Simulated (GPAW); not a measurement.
The Ti L₃ edge of atom 2 in Ti3InC (Pm-3m), with 2 C at 2.12 Å (linear, site symmetry 4/mmm), was computed in 2 ways: excited-electron core hole (neutral cell) and no core hole. Program and functional: GPAW, LDA, Gaussian full width 0.9 eV up to 4 eV, rising linearly to 3.5 eV at 25 eV; cells of 5 and 20 atoms (the run without a hole in the smaller).

Each run is counted from its own lowest empty level or Fermi level and scaled to a mean of 1 over its first 20 eV.

```csv
E (eV),run 1,run 2
-2.00,0.00,0.00
-1.25,0.00,0.00
-0.50,0.20,0.40
0.25,2.00,4.19
1.00,3.07,5.12
1.75,3.58,2.94
2.50,2.36,2.77
3.25,3.46,2.03
4.00,1.58,0.90
4.75,0.96,0.96
5.50,1.08,0.98
6.25,0.92,0.59
7.00,0.62,0.41
7.75,0.63,0.50
8.50,0.71,0.56
9.25,0.61,0.49
10.00,0.47,0.37
10.75,0.38,0.32
11.50,0.38,0.34
12.25,0.39,0.37
13.00,0.43,0.40
13.75,0.47,0.44
14.50,0.49,0.46
15.25,0.47,0.43
16.00,0.39,0.35
16.75,0.30,0.27
17.50,0.26,0.24
18.25,0.27,0.26
19.00,0.31,0.31
19.75,0.38,0.37
20.50,0.42,0.41
21.25,0.43,0.41
22.00,0.40,0.38
22.75,0.37,0.35
23.50,0.35,0.34
24.25,0.35,0.33
25.00,0.34,0.34
25.75,0.34,0.33
26.50,0.34,0.33
27.25,0.33,0.33
28.00,0.34,0.33
28.75,0.34,0.34
29.50,0.35,0.35
30.25,0.35,0.35
31.00,0.34,0.34
31.75,0.32,0.31
```

**Question.** Which run is which?

Run 1: no core hole (area from −2 to 6 eV 13.9, main maxima 1.6 eV (3.75), 3.1 eV (3.53), 5.7 eV (1.09) and 8.4 eV (0.71)). Run 2: excited-electron core hole (neutral cell) (area from −2 to 6 eV 15.3, main maxima 0.7 eV (5.38), 2.7 eV (2.84), 5.2 eV (1.04) and 8.4 eV (0.56)). With each curve scaled to its own mean, the area from −2 to 6 eV with the hole is 15.3 against 13.9, and the centre of weight from −1 to 20 eV moves by -0.8 eV (first and strongest maxima below 20 eV: 1.6 eV (3.75), 3.1 eV (3.53) and 5.7 eV (1.09) without the hole, 0.7 eV (5.38), 2.7 eV (2.84) and 5.2 eV (1.04) with it); the shape changes all the same, by 45 % r.m.s.

Run times and hardware (GPAW, LDA, Ti3InC, cutoff 430 eV), all on 4 MPI ranks of Arm Neoverse V2, shared host:

| run | atoms | k-mesh | spectrum's k-mesh | empty bands | core hole | wall time |
| --- | --- | --- | --- | --- | --- | --- |
| SCF | 5 | 6×6×6 | – | – | – | 18 s |
| core-level spectrum | 5 | 8×8×8 | 7×7×7 | 63 | – | 57 s |
| core-level spectrum | 20 | 4×4×4 | 5×5×5 | 243 | XCH | 16 min |

[Banner, clock and machine lines of the logs are left out without a mark of their own.]

[Logs are printed without paths, hosts, clocks, repeated set-up lines and the standing remarks that a program may print on its own settings, such as how far it seeks lower states.]

[Hosts, paths, dates, database ids (printed as entryN), source tags and the programs' standing remarks are cut or masked in the printed files.]

[Lists of maxima count a maximum above −3 eV only where it reaches 4 % of the highest in the window and stands out from its surroundings by 2 % of it (1.5 % where it reaches 55 %); shoulders and weaker maxima are passed over, and of the rest the first, up to two pre-edge ones and the few strongest are named.]
